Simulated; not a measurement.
# SmBi (Fm-3m): phonons and vibrational spectra

Aim: the vibrations of SmBi (Fm-3m), their spectra, and whether the structure is stable.

Calculated with an electronic-structure code; DFT LDA, scalar-relativistic, plane waves, PAW.

In doubt: a part-filled 4f shell, where there is one, can sit in one of many states (steps 2, 3, 4, 6, 7), so energies may not be the lowest and differences between runs may mislead; derivatives with an open 4f shell can jump between states (steps 2, 3, 4, 6, 7), which bears on forces and vibrations.

### Step 1. Set-up

The structure is cubic, space group Fm-3m (No. 225). Conventional cell: a = 6.362 Å, b = 6.362 Å, c = 6.362 Å, α = 90.00°, β = 90.00°, γ = 90.00°. Sm has 6 Bi at 3.18 Å nearest. Nearest to Bi lie 6 Sm at 3.18 Å. Farther neighbours are not listed.

### Step 2. A magnetic order at the starting cell, 2 atoms

Phonons depend on the magnetic state, so simple orders are compared first, at the starting cell. This run starts ferromagnetic.

input.yaml

```yaml
crystal:
  lattice:
    - [0.0, 3.181, 3.181]
    - [3.181, 0.0, 3.181]
    - [3.181, 3.181, 0.0]
  atoms:
    - { symbol: Sm, position: [0.0, 0.0, 0.0], spin: 5.0 }
    - { symbol: Bi, position: [0.5, 0.5, 0.5] }
kpoints:
  mp_grid: { grid: [8, 8, 8] }
hamiltonian:
  xc: lda
scf:
  occupations: { method: gaussian, width: 0.05 }
  max_iter: 100
output:
  forces: true
  stress: true
  eigenvalues: true
  populations: true
magnetization:
  spin_polarized: true
```

Started as:

```console
> dft run input.yaml --threads 8 --pin off --max-ram 14336MiB --backend cpu --events-out ev --progress --plain --runs-dir out
```

Numbers of over 12 decimals in the logs are rounded to 6 here.

The log of the run:

```text
[...]
k-point 2 ↑: bands = [... 12 lower, 9.9109, 10.4514, 10.4514, 10.4646, 10.4942, 10.6375, 10.8326, 10.8326, ... 3 higher]
  k-point 28 ↓: bands = [... 12 lower, 9.3500, 13.5515, 13.5515, 14.0288, 14.0288, 14.0551, 14.0965, 14.2016, ... 3 higher]
--- Löwdin populations: 2 sites ---
  site symbol       q [e]    m [muB]
     0     Sm     15.9903     5.6017
     1     Bi     14.9779    -0.1998
  spilling = 0.001028 (of n_electrons = 31.000000)
[key lines of the parts left out:]
SCF converged after 17 iterations
Magnetization: 5.4099 μB (18.2049 up, 12.7951 down)
Free energy (F): -20135.818952 eV
Fermi energy:    10.563226 eV
P = ⅓ Tr σ = -0.1418 GPa (-1.418 kbar)
```

Run time: 2.7 s. Hardware: 8 threads of Arm Neoverse V2, shared host; peak memory 0.41 GiB.

This step gave:

| Item | Value |
| --- | --- |
| magnetization | 5.410 μB |
| absolute magnetization | 5.661 μB |
| site moments | 5.479, -0.09485 μB |
| pressure | -0.1418 GPa |
| volume per atom | 32.19 Å³ |
| gap on the k-mesh | 0 eV |

The cell carries a net spin moment of 5.41 μB and an absolute one of 5.66 μB.

### Step 3. A magnetic order at the starting cell, 4 atoms

Phonons depend on the magnetic state, so simple orders are compared first, at the starting cell. This run starts antiferromagnetic, q = (0.5, 0.5, 0.5).

System of this step: SmBi (Fm-3m). The structure is cubic, space group Fm-3m (No. 225). The conventional cell has a = 6.362 Å, b = 6.362 Å, c = 6.362 Å, α = 90.00°, β = 90.00°, γ = 90.00°. Nearest to Sm lie 6 Bi at 3.18 Å. Bi has 6 Sm at 3.18 Å nearest. Farther neighbours are not listed.

input.yaml, the sections that differ from step 2:

```yaml
crystal:
  lattice:
    - [3.181, 0.0, -3.181]
    - [3.181, -3.181, 0.0]
    - [-3.181, -3.181, -6.362]
  atoms:
    - { symbol: Sm, position: [0.0, 0.5, 0.5], spin: -5.0 }
    - { symbol: Sm, position: [0.0, 0.0, 0.0], spin: 5.0 }
    - { symbol: Bi, position: [0.5, 0.25, 0.75] }
    - { symbol: Bi, position: [0.5, 0.75, 0.25] }
kpoints:
  mp_grid: { grid: [9, 9, 9] }
# hamiltonian, scf, output, magnetization: as in step 2
```

The log of the run:

```text
Warning: where an SCF of this run starts from atoms to list the orders of its open shells, Sm (site 0, from 0) starts with -5.22 μB on its 4f shell, in the place of the -5.00 μB that the deck gives it: an open f shell starts with all that it can hold by Hund's first rule. To start from spheres of the given moment, type scf.initial_density.shell_occupations: []
[...]
k-point 84 ↓: bands = [... 27 lower, 10.5343, 10.5467, 10.5487, 10.5766, 10.5859, 10.6306, 13.2432, 13.4159, ... 10 higher]
--- Löwdin populations: 4 sites ---
  site symbol       q [e]    m [muB]
     0     Sm     15.9986    -5.8097
     1     Sm     15.9987     5.8098
     2     Bi     14.9698    -0.0000
     3     Bi     14.9698    -0.0000
  spilling = 0.001018 (of n_electrons = 62.000000)
[key lines of the parts left out:]
SCF converged after 23 iterations
Magnetization: 0.0000 μB (31.0000 up, 31.0000 down)
Free energy (F): -40271.731547 eV
Fermi energy:    10.634582 eV
P = ⅓ Tr σ = -0.1324 GPa (-1.324 kbar)
```

It took 24 s on 8 threads; peak memory 1 GiB.

The cell carries a net spin moment of 0.00 μB and an absolute one of 11.67 μB, so the moments cancel.

### Step 4. A magnetic order at the starting cell, 4 atoms (run 2)

Phonons depend on the magnetic state, so simple orders are compared first, at the starting cell. This run starts antiferromagnetic, q = (0.5, 0.5, 0).

input.yaml, the sections that differ from step 3:

```yaml
crystal:
  lattice:
    - [3.181, -3.181, 0.0]
    - [-3.181, -3.181, 0.0]
    - [0.0, 0.0, -6.362]
  atoms:
    - { symbol: Sm, position: [0.5, 0.5, 0.5], spin: -5.0 }
    - { symbol: Sm, position: [0.0, 0.0, 0.0], spin: 5.0 }
    - { symbol: Bi, position: [0.5, 0.5, 0.0] }
    - { symbol: Bi, position: [0.0, 0.0, 0.5] }
kpoints:
  mp_grid: { grid: [6, 6, 6] }
# hamiltonian, scf, output, magnetization: as in step 3
```

The log of the run:

```text
[...]
Crystal: 4 atoms, lattice volume = 128.751 Å³
Basis set: ecut = 420 eV, 2509 PW (Γ)
Bands: 45, of which v1, the nominal top of the filled ones, is band 31 counted from 1 (30 counted from 0)
Symmetry: 16 space group operations
[...]
k-points: 40 of 216
[...]
k-point 39 ↓: bands = [... 27 lower, 10.5120, 10.5538, 10.5595, 10.5595, 10.5867, 10.7285, 13.3819, 13.3819, ... 10 higher]
--- Löwdin populations: 4 sites ---
  site symbol       q [e]    m [muB]
     0     Sm     15.9972    -5.7393
     1     Sm     15.9972     5.7393
     2     Bi     14.9712    -0.0446
     3     Bi     14.9712     0.0446
  spilling = 0.001020 (of n_electrons = 62.000000)
[key lines of the parts left out:]
SCF converged after 23 iterations
Magnetization: 0.0000 μB (31.0000 up, 31.0000 down)
Free energy (F): -40271.670628 eV
Fermi energy:    10.645540 eV
P = ⅓ Tr σ = -0.0961 GPa (-0.961 kbar)
```

Run time: 62 s. Hardware: 8 threads; peak memory 2.3 GiB; 8 min of CPU time.

The cell carries a net spin moment of 0.00 μB and an absolute one of 11.48 μB, so the moments cancel.

### Step 5. The orders compared

An antiferromagnetic start is carried into the relaxation if it ends more than 3 meV per atom below the ferromagnetic start.

Numbers from this step:

| Quantity | Value |
| --- | --- |
| start carried on | antiferromagnetic, q = (0.5, 0.5, 0.5) |

Orders, by row:

```csv
starting order,atoms,energy from the first start (meV/atom),largest moment (μB),gap on mesh (eV),net moment of the cell (μB),order kept
ferromagnetic,2,0,5.48,0,5.41,yes
"antiferromagnetic, q = (0.5, 0.5, 0.5)",4,-24.1,5.58,0,0,yes
"antiferromagnetic, q = (0.5, 0.5, 0)",4,-8,5.55,0,0,yes
```

The start carried on is the antiferromagnetic, q = (0.5, 0.5, 0.5) one.

### Step 6. Bringing the structure to rest

The cell and atoms are relaxed, since residual forces and stress would shift the frequencies.

input.yaml, the sections that differ from step 4:

```yaml
crystal:
  lattice:
    - [3.181, 0.0, -3.181]
    - [3.181, -3.181, 0.0]
    - [-3.181, -3.181, -6.362]
  atoms:
    - { symbol: Sm, position: [0.0, 0.5, 0.5], spin: -6.13 }
    - { symbol: Sm, position: [0.0, 0.0, 0.0], spin: 6.13 }
    - { symbol: Bi, position: [0.5, 0.25, 0.75] }
    - { symbol: Bi, position: [0.5, 0.75, 0.25] }
kpoints:
  mp_grid: { grid: [12, 12, 12] }
scf:
  occupations: { method: gaussian, width: 0.1 }
relax:
  adjacent_minimum: "off"
  f_tol: 0.005
  max_steps: 80
  cell: { stress_tol: 0.05 }
# hamiltonian, output, magnetization: as in step 4
```

The log of the run:

```text
[...]
Crystal: 4 atoms, lattice volume = 128.751 Å³
Basis set: ecut = 420 eV, 2503 PW (Γ)
Bands: 45, of which v1, the nominal top of the filled ones, is band 31 counted from 1 (30 counted from 0)
Symmetry: 12 space group operations
[...]
k-points: 189 of 1728
[...]
Starting moments: Σ|m| = 12.26 μB on 2 of 4 sites
[...]
SCF iter   1: F=—  HF=-40272.107550 eV  |F-HF|=—  |Δ(HF+E_count)|=         —  Δρ=3.85e-2 (↑3.85e-2 ↓3.85e-2)  dr2=8.48e0  dr2_m=5.94e-1  M=0.000 μB ∫|m|=11.934 μB  β_m=0.30  ethr=3.10e-3  ⟨swp⟩=6.1  Hψ=35914  notcnv=0  defer=1
[...]
SCF iter  13: F=-40271.790918 eV  HF=-40271.790918 eV  |F-HF|=4.31e-8  |Δ(HF+E_count)|=   7.13e-9  Δρ=3.94e-6 (↑3.94e-6 ↓3.94e-6)  dr2=4.20e-8  dr2_m=9.19e-9  M=0.000 μB ∫|m|=11.658 μB  ethr=7.48e-12  ⟨swp⟩=10.9  Hψ=39968  notcnv=0
SCF 1 converged in 13 iterations: F = -40271.790918 eV  dr2 = 4.20e-8
[...]
relax step   1: F+E_penalty+E_count = -40271.79091831 eV  Δ(F+E_penalty+E_count) = +0.000e0 eV  max|allowed force component| = 2.864e-28 eV/Å  Δτ_max = 0.0000 Å  P = -0.081 GPa  Ω = 128.751 Å³  (13 SCF iters, dr2 threshold 1.00e-7 eV, accepted)
Crystal: 4 atoms, lattice volume = 128.417 Å³
Basis set: ecut = 420 eV, 2491 PW (Γ)
[...]
SCF iter   8: F=-40271.791066 eV  HF=-40271.791066 eV  |F-HF|=9.88e-9  |Δ(HF+E_count)|=   4.40e-9  Δρ=2.17e-6 (↑2.17e-6 ↓2.17e-6)  dr2=6.39e-9  dr2_m=2.86e-9  M=0.000 μB ∫|m|=11.655 μB  ethr=1.59e-11  ⟨swp⟩=3.5  Hψ=32317  notcnv=0
SCF 2 converged in 8 iterations: F = -40271.791066 eV  dr2 = 6.39e-9
relax step   2: F+E_penalty+E_count = -40271.79106647 eV  Δ(F+E_penalty+E_count) = -1.482e-4 eV  max|allowed force component| = 1.011e-28 eV/Å  Δτ_max = 0.0000 Å  P = +0.040 GPa  Ω = 128.417 Å³  energy of the carried Pulay correction = +8.029e-5 eV  (8 SCF iters, dr2 threshold 3.14e-8 eV, accepted)
[...]
SCF iter   7: F=-40271.790981 eV  HF=-40271.790981 eV  |F-HF|=2.91e-11  |Δ(HF+E_count)|=  2.91e-11  Δρ=7.86e-8 (↑7.86e-8 ↓7.86e-8)  dr2=1.80e-11  dr2_m=3.42e-12  M=0.000 μB ∫|m|=11.655 μB  ethr=1.00e-12  ⟨swp⟩=3.0  Hψ=28219  notcnv=0
SCF 3 converged in 7 iterations: F = -40271.790981 eV  dr2 = 1.80e-11
relax step   3: F+E_penalty+E_count = -40271.79098059 eV  Δ(F+E_penalty+E_count) = +8.588e-5 eV  max|allowed force component| = 2.943e-29 eV/Å  Δτ_max = 0.0000 Å  P = +0.040 GPa  Ω = 128.417 Å³  stress off target by 4.91e-2 GPa  SCF on the basis re-selected at this cell (its energy is not comparable with the rows above)  (7 SCF iters)
basis re-selected at this cell: Δ(F+E_penalty+E_count) = +8.588e-5 eV, ΔP = +0.000 GPa vs the last step (what re-selecting the basis moved, of the pressure what is left beyond the Pulay correction that the steps carried, after the strain that the cell walked since its last selection, with what the two solves' SCF thresholds leave and, on support functions, any second-order correction that the steps lacked; it is no m [...]
SCF converged after 7 iterations
Magnetization: 0.0000 μB (31.0000 up, 31.0000 down)
Absolute magnetization: 11.6596 μB (∫|ρ↑−ρ↓|, with the PAW one-centre terms)
[...]
Per-site moments (μB) at R_I (Å): [(-5.575380, 1.311027), (5.575380, 1.311027), (7.970689943638486e-16, 1.311027), (-6.945565336671575e-16, 1.311027)]
Free energy (F): -40271.790981 eV
[...]
Internal energy: -40271.639415 eV  (E = F + TS)
E sigma→0 (E₀):  -40271.715198 eV
Entropy (-TS):   -0.151566 eV (-37.891 meV/atom)
Fermi energy:    10.681826 eV
[...]
--- Stress (GPa, compression-positive) ---
        0.039658      -0.009442      -0.009442
       -0.009442       0.039658      -0.009442
       -0.009442      -0.009442       0.039658
  P = ⅓ Tr σ = 0.0397 GPa (0.397 kbar)
--- Band table (eV; the first three rows and the last of 378) ---
  k-point 0 ↑: bands = [... 27 lower, 10.5663, 10.5701, 10.5957, 12.0935, 12.1247, 12.1247, 12.7537, 12.7537, ... 10 higher]
  k-point 1 ↑: bands = [... 27 lower, 10.5660, 10.5692, 10.5957, 11.8600, 12.0116, 12.0116, 12.7947, 12.7947, ... 10 higher]
  k-point 2 ↑: bands = [... 27 lower, 10.5652, 10.5661, 10.5957, 11.4271, 11.7635, 11.7635, 12.8662, 12.8766, ... 10 higher]
  k-point 188 ↓: bands = [... 27 lower, 10.5513, 10.5556, 10.5652, 10.6283, 10.6311, 10.6320, 13.3403, 13.3648, ... 10 higher]
--- Relaxed structure (2 steps of the walk, 2 accepted, 1 SCFs on fresh bases) ---
  F+E_penalty+E_count = -40271.79098059 eV   max|allowed force component| = 2.943e-29 eV/Å   (the final SCF, on the basis selected at the relaxed cell)
  cell:  # Å, volume = 128.4171 Å³
    - [3.179550, 2.168404344971009e-19, -3.179550]
    - [3.179550, -3.179550, 0.0]
    - [-3.174341, -3.174341, -6.353890]
  atoms:
    - { symbol: Sm, position: [-5.551115123125783e-17, 0.500000, 0.5] }
    - { symbol: Sm, position: [-5.551115123125783e-17, 0.0, 0.0] }
    - { symbol: Bi, position: [0.5, 0.250000, 0.75] }
    - { symbol: Bi, position: [0.5, 0.750000, 0.25] }
--- Löwdin populations: 4 sites ---
  site symbol       q [e]    m [muB]
     0     Sm     16.0007    -5.8026
     1     Sm     16.0007     5.8026
     2     Bi     14.9676     0.0000
     3     Bi     14.9676     0.0000
  spilling = 0.001022 (of n_electrons = 62.000000)
```

It took 44 s on 8 threads; peak memory 1.6 GiB.

Relaxation path:

```csv
step,energy less that of the first step (eV),largest force component (eV/Å),pressure (GPa),volume (Å³)
1,0.0000,0.0000,-0.08,128.75
2,-0.0001,0.0000,0.04,128.42
3*,-0.0001,0.0000,0.04,128.42
```

Relaxation steps marked * repeat the geometry before them on a plane-wave basis chosen anew for their cell, so energy and pressure can jump there.

Forces are held to the 12 operations that the run works with; a distortion that breaks them can't arise in this run.

| cell as run | before | after | change |
| --- | --- | --- | --- |
| a (Å) | 4.499 | 4.497 | -0.0 % |
| b (Å) | 4.499 | 4.497 | -0.0 % |
| c (Å) | 7.792 | 7.780 | -0.2 % |
| β (°) | 73.22 | 73.20 | -0.0 % |
| volume (Å³/atom) | 32.19 | 32.10 | -0.3 % |

The relaxed structure:

```xyz
4
Lattice="3.1795 0.0000 -3.1795 3.1795 -3.1795 0.0000 -3.1743 -3.1743 -6.3539" Properties=species:S:1:pos:R:3 pbc="T T T"
Sm    0.0026   -3.1769   -3.1769
Sm    0.0000    0.0000    0.0000
Bi    0.0039   -3.1756   -6.3552
Bi    3.1809   -3.1782   -3.1782
```

Numbers from this step:

```
absolute magnetization : 11.66 μB
site moments           : -5.575, 5.575, 7.97e-16, -6.95e-16 μB
pressure               : 0.03966 GPa
volume per atom        : 32.10 Å³
```

In this step the volume went from 32.19 to 32.10 Å³/atom.

### Step 7. Relaxing to small forces for the phonons

Phonons need a cell at rest on their own settings, so the relaxation is repeated with tight tolerances on forces and stress on the k mesh and occupations of the first response run.

input.yaml, the sections that differ from step 6:

```yaml
crystal:
  lattice:
    - [3.1795495553, 0.0, -3.1795495553]
    - [3.1795495553, -3.1795495553, 0.0]
    - [-3.1743407563, -3.1743407563, -6.3538903116]
  atoms:
    - { symbol: Sm, position: [0.0, 0.5, 0.5], spin: -6.13 }
    - { symbol: Sm, position: [0.0, 0.0, 0.0], spin: 6.13 }
    - { symbol: Bi, position: [0.5, 0.25, 0.75] }
    - { symbol: Bi, position: [0.5, 0.75, 0.25] }
scf:
  occupations: { method: gaussian, width: 0.15 }
relax:
  adjacent_minimum: "off"
  f_tol: 0.001
  max_steps: 60
  cell: { stress_tol: 0.01 }
# kpoints, hamiltonian, output, magnetization: as in step 6
```

The log of the run:

```text
[...]
Crystal: 4 atoms, lattice volume = 128.417 Å³
Basis set: ecut = 420 eV, 2491 PW (Γ)
Bands: 45, of which v1, the nominal top of the filled ones, is band 31 counted from 1 (30 counted from 0)
Symmetry: 12 space group operations
[...]
k-points: 189 of 1728
[...]
- { symbol: Sm, position: [1.1102230246251565e-16, 0.0, 0.0] }
    - { symbol: Bi, position: [0.5, 0.25, 0.750000] }
    - { symbol: Bi, position: [0.5, 0.75, 0.25] }
--- Löwdin populations: 4 sites ---
  site symbol       q [e]    m [muB]
     0     Sm     15.9955    -5.7904
     1     Sm     15.9955     5.7904
     2     Bi     14.9725    -0.0000
     3     Bi     14.9725    -0.0000
  spilling = 0.001034 (of n_electrons = 62.000000)
[key lines of the parts left out:]
SCF converged after 9 iterations
Magnetization: 0.0000 μB (31.0000 up, 31.0000 down)
Free energy (F): -40271.878071 eV
Fermi energy:    10.654559 eV
P = ⅓ Tr σ = -0.0011 GPa (-0.011 kbar)
```

Wall time 54 s (8 threads); peak memory 1.6 GiB.

Relaxation path:

```
step  energy less that of the first step (eV)  largest force component (eV/Å)  pressure (GPa)  volume (Å³)
   1                                   0.0000                          0.0000            0.09       128.42
   2                                   0.0000                          0.0000           -0.04       128.79
   3                                   0.0000                          0.0000            0.00       128.67
  4*                                  -0.0001                          0.0000            0.00       128.67
```

Relaxation steps marked * repeat the geometry before them on a plane-wave basis chosen anew for their cell, so energy and pressure can jump there.

Forces are held to the 12 operations that the run works with; a distortion that breaks them can't arise in this run.

```csv
"conventional cell, symmetrised",before,after,change
a (Å),6.356,6.361,+0.1 %
b (Å),6.356,6.361,+0.1 %
c (Å),6.356,6.361,+0.1 %
volume (Å³/atom),32.10,32.17,+0.2 %
```

The relaxed structure:

```xyz
4
Lattice="3.1809 0.0000 -3.1809 3.1809 -3.1809 0.0000 -3.1785 -3.1785 -6.3594" Properties=species:S:1:pos:R:3 pbc="T T T"
Sm    0.0012   -3.1797   -3.1797
Sm    0.0000    0.0000    0.0000
Bi    0.0019   -3.1791   -6.3600
Bi    3.1816   -3.1803   -3.1803
```

This step gave:

| Property | Result |
| --- | --- |
| absolute magnetization | 11.64 μB |
| site moments | -5.570, 5.570, 9.01e-16, -7.14e-16 μB |
| pressure | -0.001138 GPa |
| volume per atom | 32.17 Å³ |

The forces vanish by symmetry and the pressure is -0.001 GPa, within the tolerances set. The cell now holds 32.17 Å³/atom.

(Part 1 of 2 ends here.)

[Logs are printed without paths, hosts, clocks, repeated set-up lines and the standing remarks that a program may print on its own settings, such as how far it seeks lower states.]

[Hosts, paths, dates, database ids (printed as entryN), source tags and the programs' standing remarks are cut or masked in the printed files.]
